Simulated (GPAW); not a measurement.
# Calculated records

### STM contrast on a 9-layer slab of Ca(110)

The cell holds 9 atoms: 9 Ca. Its edges and angles: a = 5.580 Å, b = 3.946 Å, c = 33.783 Å, α = 90.0°, β = 90.0°, γ = 90.0°. Vacuum lies along c.

```xyz
9
Lattice="5.5800 0.0000 0.0000 0.0000 3.9457 0.0000 0.0000 0.0000 33.7826" Properties=species:S:1:pos:R:3
Ca    0.0000    0.0000    9.0000
Ca    2.7900    1.9728   10.9728
Ca    0.0000    0.0000   12.9457
Ca    2.7900    1.9728   14.9185
Ca    0.0000    0.0000   16.8936
Ca    2.7900    1.9728   18.8668
Ca    0.0000    0.0000   20.8718
Ca    2.7900    1.9728   22.8006
Ca    0.0000    0.0000   24.7065
```

| Quantity | Value |
| --- | --- |
| method | GPAW, PAW setups; slab in vacuum (and 1 further level or step) |
| program | GPAW 26.7.0 |
| settings of one run | mode pw, cutoff 400 eV, PBE, k mesh (6, 8), fermi-dirac smearing, smearing width 0.1 eV, nbands 160, dipole on, probe 6.8 Å, height 4 Å, STM (-1.5, 2) V |
| cost | 3 runs, 76 min in all on 1 thread of Arm Neoverse V1, shared host (the runs of this entry) |
| notes | The images are of Tersoff-Hamann type: an s-wave tip, no tip-sample forces, heights closer than in a microscope. The in-plane lattice was kept as typed, which isn’t the functional’s own and leaves some strain; spin-orbit coupling and temperature are left out. |
| work function, both faces | 2.82 eV |
| dipole along the normal | -5.8e-4 e Å |
| corrugation at -1.5 V | 0.343 Å |
| corrugation at 2 V | 0.900 Å |

The corrugation at constant current is largest at 2 V, where the tip height varies by 0.90 Å over the cell. Negative sample bias images filled states, positive bias empty ones. The measured value for polycrystalline Ca, which weights the faces of low work function, is 2.87 eV (as compiled in "Anisotropic work function of elemental crystals", 2019, arxiv:1902.07811); the relaxed upper face lies 0.049 eV under it with PBE. Measured work functions scatter by a tenth of an eV or more between methods.

[Logs are printed without paths, hosts, clocks, repeated set-up lines and the standing remarks that a program may print on its own settings, such as how far it seeks lower states.]

[Hosts, paths, dates, database ids (printed as entryN), source tags and the programs' standing remarks are cut or masked in the printed files.]
